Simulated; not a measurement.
# In_Al in AlN (P6_3mc), charge 0, part 2 of 2

Aim: the structure, spin and electronic states of In_Al in AlN (P6_3mc) with charge 0. The model is a cell of 72 host atoms with 1 Al taken out and 1 In put in.

Plane-wave PAW DFT, r2SCAN and HSE06; relaxation and single points of a defect supercell.

So far: The starting structure; Geometry, r2SCAN.

### Step 3. Relaxation, HSE06

Level of this step: plane-wave PAW DFT, HSE06; relaxation of all atoms of a supercell; PAW set soft_1.

A change of functional changes the forces, most of all where a carrier localises, so the structure is relaxed again under HSE06.

Contents of q0.hrelax/input.yaml:

```yaml
crystal:
  checkpoint: "../q0.relax.run"
  host: checkpoint
basis:
  ecutwfc: 420
  xc_grid: 2
hamiltonian:
  xc: hse06
  pseudopotentials: { kind: paw, paw: { folder: soft_1 } }
kpoints:
  mp_grid: { grid: [1, 1, 1], shift: [0.25, 0.25, 0.25] }
scf:
  occupations: { method: fixed }
  max_iter: 100
output:
  forces: true
  charged_corrections:
    epsilon: [4.49, 4.49, 4.72]
    static_epsilon: [8.15, 8.15, 9.65]
    defect_position: [0.444444, 0.555556, 0.499602]
relax:
  f_tol: 0.03
  max_steps: 40
  escape_saddle: false
checkpoint:
  write: "../q0.hrelax.run"
  compress: false
  write_wavefunctions: true
  write_every: 100000
```

Launch:

```sh
$ dft run input.yaml --threads 8 --pin off --max-ram 18841MiB --backend cpu --events-out ev --progress --plain --runs-dir out
```

Numbers of over 12 decimals in the logs are rounded to 6 here.

The program printed:

```text
[...]
Warning: kpoints.mp_grid.shift: disabling space-group detection — at a shift other than 0 and half a step a hybrid functional's run that is held to the crystal's symmetry can end above its lowest state, and by default nothing tells of it, so the full k-mesh [...]
crystal.checkpoint: the structure is that of <dir>, a `relax` run, at its step 5: its result, under r2scan at a charge of 0 e; 72 atoms read, 0 with a starting moment; this deck's functional is hse06; no density is read with it (checkpoint.read); [...]
exact exchange: scf.exx.singularity resolves to wigner_seitz, which cuts the screened interaction at the faces of the exchange supercell's Wigner-Seitz cell, so that each pair interacts once, at the shortest of its separations (the periodic images that this [...]
[...]
davidson cushion auto → on  (no smearing: the cushion is to keep the highest requested band from converging to the state above it; pin scf.eigensolver.cushion to override)
Crystal: 72 atoms, lattice volume = 748.907 Å³
Basis set: ecut = 420 eV, 14685 PW (Γ), exchange–correlation on 128×128×144 points (8 copies of the dense FFT grid, shifted against one another)
Bands: 221, of which v1, the nominal top of the filled ones, is band 149 counted from 1 (148 counted from 0)
Symmetry: 1 space group operations
k-points: 1
[...]
SCF iter   1: F=—  HF=-38381.967346 eV  |F-HF|=—  |Δ(HF+E_count)|=         —  Δρ=1.39e-1  dr2=1.75e2  ethr=1.00e-1  ⟨swp⟩=5.0  Hψ=851  notcnv=0
[...]
SCF iter  12: F=-38330.455181 eV  HF=-38330.455181 eV  |F-HF|=9.13e-9  |Δ(HF+E_count)|=   1.13e-8  Δρ=1.65e-6  dr2=2.24e-8  ethr=5.43e-11  ⟨swp⟩=4.0  Hψ=598  notcnv=0
SCF 1 converged in 12 iterations: F = -38330.455181 eV  dr2 = 2.24e-8
[...]
Exchange kernel: α = 0.2500, screened, ω = 0.2079 Å⁻¹, Wigner–Seitz truncation, v(0) = 858.6100 eV·Å³, q-mesh 1×1×1, nearest image of the exchange supercell L = 9.32 Å, pair-density grid 45×45×48, without the augmentation charges, whose exchange is taken in [...]
Frozen-core exchange: fock
[...]
SCF iter   7: F=-38351.118368 eV  HF=-38351.118368 eV  |F-HF|=5.42e-7  |Δ(HF+E_count)|=   1.22e-5  Δρ=1.87e-5  dr2=5.80e-6  ethr=2.36e-8  ⟨swp⟩=3.0  Hψ=546  notcnv=0
SCF 2 stopped early in 7 iterations: F = -38351.118368 eV  dr2 = 5.80e-6
  Residual-converged pass: ⟨swp⟩=4.0  Hψ=573  notcnv=0  max |occ|·‖R‖ = 5.5e-6 eV (tolerance 6.7e-6 eV)  dr2=6.04e-6  dr2_onsite=6.22e-7  max |Δocc| = 0.0e0
hybrid outer 1: dexx = +1.043e-1 eV, tail = 5.52e-5 eV
SCF iter   1: F=—  HF=-38351.117683 eV  |F-HF|=—  |Δ(HF+E_count)|=         —  Δρ=1.85e-5  dr2=2.76e-6  ethr=9.25e-8  ⟨swp⟩=6.0  Hψ=540  notcnv=0
[...]
SCF iter   4: F=-38351.117683 eV  HF=-38351.117683 eV  |F-HF|=3.86e-9  |Δ(HF+E_count)|=   8.22e-9  Δρ=1.72e-6  dr2=7.34e-9  ethr=3.45e-11  ⟨swp⟩=4.0  Hψ=572  notcnv=0
SCF 3 converged in 4 iterations: F = -38351.117683 eV  dr2 = 7.34e-9
[...]
hybrid outer 2: dexx = +5.255e-7 eV, tail = 1.96e-8 eV, Δε = 1.71e-3 eV (about 3.93e-5 eV left of the loop's levels), ΔF = 1.84e-3 eV/Å (tail 1.35e-4)
relax step   1: F+E_penalty+E_count = -38351.11768355 eV  Δ(F+E_penalty+E_count) = +0.000e0 eV  max|allowed force component| = 9.986e-2 eV/Å  Δτ_max = 0.0000 Å  (23 SCF iters, accepted)
[...]
SCF iter   7: F=-38351.118688 eV  HF=-38351.118688 eV  |F-HF|=6.65e-8  |Δ(HF+E_count)|=   1.28e-6  Δρ=5.73e-6  dr2=2.00e-7  ethr=4.17e-11  ⟨swp⟩=3.0  Hψ=1144  notcnv=0
SCF 4 stopped early in 7 iterations: F = -38351.118688 eV  dr2 = 2.00e-7
[...]
hybrid outer 1: dexx = +2.758e-3 eV, tail = 2.10e-6 eV
SCF iter   1: F=—  HF=-38351.118658 eV  |F-HF|=—  |Δ(HF+E_count)|=         —  Δρ=5.33e-6  dr2=2.59e-7  ethr=3.52e-9  ⟨swp⟩=4.0  Hψ=519  notcnv=0
SCF iter   2: F=-38351.118658 eV  HF=-38351.118658 eV  |F-HF|=1.68e-8  |Δ(HF+E_count)|=   6.68e-8  Δρ=1.61e-6  dr2=2.55e-8  ethr=8.13e-11  ⟨swp⟩=5.0  Hψ=626  notcnv=0
SCF 5 converged in 2 iterations: F = -38351.118658 eV  dr2 = 2.55e-8
[...]
relax step   2: F+E_penalty+E_count = -38351.11865820 eV  Δ(F+E_penalty+E_count) = -9.746e-4 eV  max|allowed force component| = 1.128e-2 eV/Å  Δτ_max = 0.0045 Å  (9 SCF iters, accepted)
hybrid SCF converged: 2 outer / 9 inner (+0 warm-up), last move |dexx| = 2.86e-8 eV, tail = 5.51e-8 eV
Stability not checked: this state was not tested for a lower state beside it, because the functional holds exact exchange (a hybrid, or Hartree-Fock), whose exchange loop this test does not read (fock_operator; see scf.lower_state_search)
Free energy (F): -38351.118658 eV
[...]
Internal energy: -38351.118658 eV  (E = F + TS)
E sigma→0 (E₀):  -38351.118658 eV
Fermi energy:    6.321829 eV
[...]
--- Forces (eV/Å), atoms counted from 1 ---
  atom   1  Al    -0.00031692     0.00021411    -0.00137592
  atom   2  Al    -0.00443588    -0.00777417    -0.00231152
  [... 6 atoms left out ...]
  atom   9  Al    -0.00059353     0.00062861    -0.01009568
  [... 1 atom left out ...]
  atom  11  N      0.00956116     0.00842097     0.00580489
  [... 1 atom left out ...]
  atom  13  Al    -0.00402377    -0.00022770     0.00504939
  [... 20 atoms left out ...]
  atom  34  In     0.00022709    -0.00050651     0.00414557
  atom  35  N     -0.00906872     0.00544683     0.00599506
  atom  36  N      0.00168383     0.00138446    -0.00452224
  [... 3 atoms left out ...]
  atom  40  N      0.00018717    -0.00020872    -0.00771278
  atom  41  Al    -0.00230493    -0.00296427    -0.01023752
  [... 1 atom left out ...]
  atom  43  N     -0.00259880    -0.01112017     0.00641217
  [... 1 atom left out ...]
  atom  45  Al     0.00018807     0.00504751     0.00279652
  [... 27 atoms left out ...]
  max |Σ_I F_I| component: 1.38e-4 eV/Å
--- Band table (eV) ---
[...]
guard bands above this table: 21 of the run's 221 bands. The solve was not asked for them (output.publish_guard_bands: true or output.eigenvalues: true publishes all)
--- Relaxed structure (2 steps of the walk, 2 accepted, 0 SCFs on fresh bases) ---
  F+E_penalty+E_count = -38351.11865820 eV   max|allowed force component| = 1.128e-2 eV/Å
  atoms:
    - { symbol: Al, position: [0.222458, 0.110316, 0.249192] }
    - { symbol: Al, position: [0.107785, 0.218673, 0.499272] }
    [... 6 atoms left out ...]
    - { symbol: Al, position: [0.218647, 0.441817, 0.245186] }
    [... 1 atom left out ...]
    - { symbol: N, position: [0.200245, 0.432586, 0.432998] }
    [... 1 atom left out ...]
    - { symbol: Al, position: [0.219727, 0.442418, 0.754908] }
    [... 20 atoms left out ...]
    - { symbol: In, position: [0.444289, 0.555462, 0.499557] }
    - { symbol: N, position: [0.566166, 0.433588, 0.433045] }
    - { symbol: N, position: [0.444875, 0.554846, 0.191891] }
    [... 3 atoms left out ...]
    - { symbol: N, position: [0.444863, 0.554840, 0.710899] }
    - { symbol: Al, position: [0.557940, 0.781103, 0.245182] }
    [... 1 atom left out ...]
    - { symbol: N, position: [0.567150, 0.799485, 0.432982] }
    [... 1 atom left out ...]
    - { symbol: Al, position: [0.557292, 0.779990, 0.754914] }
    [... 27 atoms left out ...]
```

Run time: 1.8 min. Hardware: 8 threads of Arm Neoverse V2, shared host; peak memory 2.1 GiB; 14 min of CPU time.

Hardly anything moved in the relaxation; the energy changed by under 0.2 meV an atom.

The largest force component ends at 0.0113 eV/Å, within the tolerance of 0.03 eV/Å. The energy fell by 0.00 eV.

Neighbours of In34 at the end:

```csv
atom,distance (Å)
N35,2.076
N43,2.078
N11,2.078
N40,2.104
N36,3.063
Al9,3.119
Al41,3.119
Al45,3.122
Al13,3.122
Al33,3.124
Al37,3.128
Al42,3.130
Al10,3.130
Al66,3.137
Al2,3.137
Al58,3.140
```

### Step 4. Single point

This run also reports how far each state near the gap is spread.

Contents of q0.hyb/input.yaml:

```yaml
crystal:
  checkpoint: "../q0.hrelax.run"
  host: checkpoint
basis:
  ecutwfc: 420
  xc_grid: 2
hamiltonian:
  xc: hse06
  pseudopotentials: { kind: paw, paw: { folder: soft_1 } }
kpoints:
  mp_grid: { grid: [1, 1, 1], shift: [0.25, 0.25, 0.25] }
scf:
  occupations: { method: fixed }
  max_iter: 100
output:
  forces: true
  charged_corrections:
    epsilon: [4.49, 4.49, 4.72]
    static_epsilon: [8.15, 8.15, 9.65]
    defect_position: [0.444444, 0.555556, 0.499602]
  eigenvalues: true
  eigenstates: { localisation: true }
  populations: true
checkpoint:
  read: "../q0.hrelax.run"
  write: "../q0.hyb.run"
  compress: false
  write_wavefunctions: false
  write_every: 100000
```

The program printed:

```text
[...]
Crystal: 72 atoms, lattice volume = 748.907 Å³
Basis set: ecut = 420 eV, 14685 PW (Γ), exchange–correlation on 128×128×144 points (8 copies of the dense FFT grid, shifted against one another)
Bands: 221, of which v1, the nominal top of the filled ones, is band 149 counted from 1 (148 counted from 0)
Symmetry: 1 space group operations
k-points: 1
[...]
Stability of the state it starts from, as read at its close in the unpolarized treatment: not read, because the functional holds exact exchange (a hybrid, or Hartree-Fock), whose exchange loop this test does not read (fock_operator)
[...]
Frozen-core exchange: fock
[...]
SCF iter   2: F=-38351.118658 eV  HF=-38351.118658 eV  |F-HF|=8.71e-9  |Δ(HF+E_count)|=   4.92e-9  Δρ=1.06e-6  dr2=1.06e-8  ethr=8.29e-12  ⟨swp⟩=4.0  Hψ=675  notcnv=0
SCF 1 converged in 2 iterations: F = -38351.118658 eV  dr2 = 1.06e-8
[...]
atom  35  N     -0.00873963     0.00524666     0.00590118
  atom  36  N      0.00167997     0.00137981    -0.00450043
  [... 3 atoms left out ...]
  atom  40  N      0.00019170    -0.00021158    -0.00750196
  atom  41  Al    -0.00230543    -0.00292894    -0.01021529
  [... 1 atom left out ...]
  atom  43  N     -0.00257684    -0.01064663     0.00628424
  [... 1 atom left out ...]
  atom  45  Al     0.00018976     0.00507680     0.00281874
  [... 27 atoms left out ...]
  max |Σ_I F_I| component: 1.75e-4 eV/Å
--- Band table (eV) ---
[...]
--- Löwdin populations: 72 sites ---
  site symbol       q [e]
     0     Al      1.8835
     1     Al      1.8863
  [... 6 atoms left out ...]
     8     Al      1.8826
  [... 1 atom left out ...]
    10      N      6.0223
  [... 1 atom left out ...]
    12     Al      1.8859
  [... 20 atoms left out ...]
    33     In     12.0100
    34      N      6.0237
    35      N      6.0403
  [... 3 atoms left out ...]
    39      N      6.0193
    40     Al      1.8824
  [... 1 atom left out ...]
    42      N      6.0223
  [... 1 atom left out ...]
    44     Al      1.8861
  [... 27 atoms left out ...]
  spilling = 0.008038 (of n_electrons = 298.000000)
[key lines of the parts left out:]
Free energy (F): -38351.118658 eV
Fermi energy:    6.321832 eV
```

Elapsed: 46 s, on 8 threads; peak memory 2.1 GiB.

Reading the cycles: dr2 is the Hartree energy of the density residual (eV), the measure of convergence; HF is the Harris–Foulkes estimate of the energy, which meets the free energy F at convergence.

States next to the filling edge at the first k-point, on the run's own zero (eigenstates.tsv). The participation number counts the atoms that a state is spread over, of 72; bands count from 0.

```csv
spin,band,energy (eV),occupation,participation,largest share on,share
both,143,5.898,2.00,40.3,N43,0.05
both,144,5.952,2.00,36.4,N11,0.07
both,145,6.072,2.00,39.2,N59,0.04
both,146,6.152,2.00,37.4,N4,0.05
both,147,6.198,2.00,18.1,N35,0.15
both,148,6.322,2.00,22.1,N40,0.15
both,149,12.893,0.00,24.4,In34,0.14
both,150,13.095,0.00,68.2,In34,0.02
both,151,13.185,0.00,64.5,In34,0.02
both,152,13.369,0.00,65.4,Al18,0.03
both,153,13.420,0.00,64.0,In34,0.04
```

Under HSE06 at one point at (¼, ¼, ¼), the highest filled state is spread over 22 of 72 atoms, and the lowest empty one, 6.57 eV above it, is spread over 24 of 72 atoms.

Löwdin populations of the atoms near the centre, and their excess over far atoms of the same element, which can also hold differences between inequivalent host sites (the log counts sites from 0):

```csv
atom,distance from the centre (Å),electrons,excess
In34,0.00,12.010,-
N35,2.08,6.024,-0.027
N43,2.08,6.022,-0.028
N11,2.08,6.022,-0.028
N40,2.10,6.019,-0.031
N36,3.06,6.040,-0.010
Al41,3.12,1.882,-0.001
Al9,3.12,1.883,-0.001
```

### Step 5. Summary of results

```json
{
 "charge": "0",
 "total moment": "none, the run has no spin polarisation",
 "energy gained in the first finished relaxation of this state as set up": "4.53 eV, from the randomly displaced start",
 "largest displacement from the ideal sites (HSE06)": "0.21 Å, counted against the far atoms",
 "neighbours of In34 (HSE06)": "N 2.08, N 2.08, N 2.08, N 2.10, N 3.06, Al 3.12, Al 3.12, Al 3.12, Al 3.12, Al 3.12, Al 3.13, Al 3.13, Al 3.13, Al 3.14 Å",
 "move of In34 off its site": "0.01 Å",
 "highest filled state at the first k-point": "spread over 22 of 72 atoms",
 "lowest empty state at the first k-point": "6.57 eV above it, spread over 24 of 72 atoms"
}
```

At charge 0 the cell relaxes by 4.53 eV from its start (a figure that depends in part on that start) in its first finished relaxation; after the last one (HSE06) atoms stand up to 0.21 Å from the ideal sites; at the first k-point the highest filled state is spread over 22 of 72 atoms and the lowest empty one lies 6.57 eV above it. The energy fell by 4.526 eV from the randomly displaced start; against the sites as typed, N40 ends farthest off, by 0.21 Å, once the mean shift is taken out. What this leaves open: one k-point off the zone centre stands for the whole zone; spin–orbit coupling, which can matter with heavy atoms, is left out.

[Logs are printed without paths, hosts, clocks, repeated set-up lines and the standing remarks that a program may print on its own settings, such as how far it seeks lower states.]

[Hosts, paths, dates, database ids (printed as entryN), source tags and the programs' standing remarks are cut or masked in the printed files.]

[A defect's name tells the site on which it was built; relaxed atoms can leave that site.]

[For some hosts the program warned that the k-mesh of the response run may be too coarse for force constants and the static dielectric constant; such warnings are not shown here.]
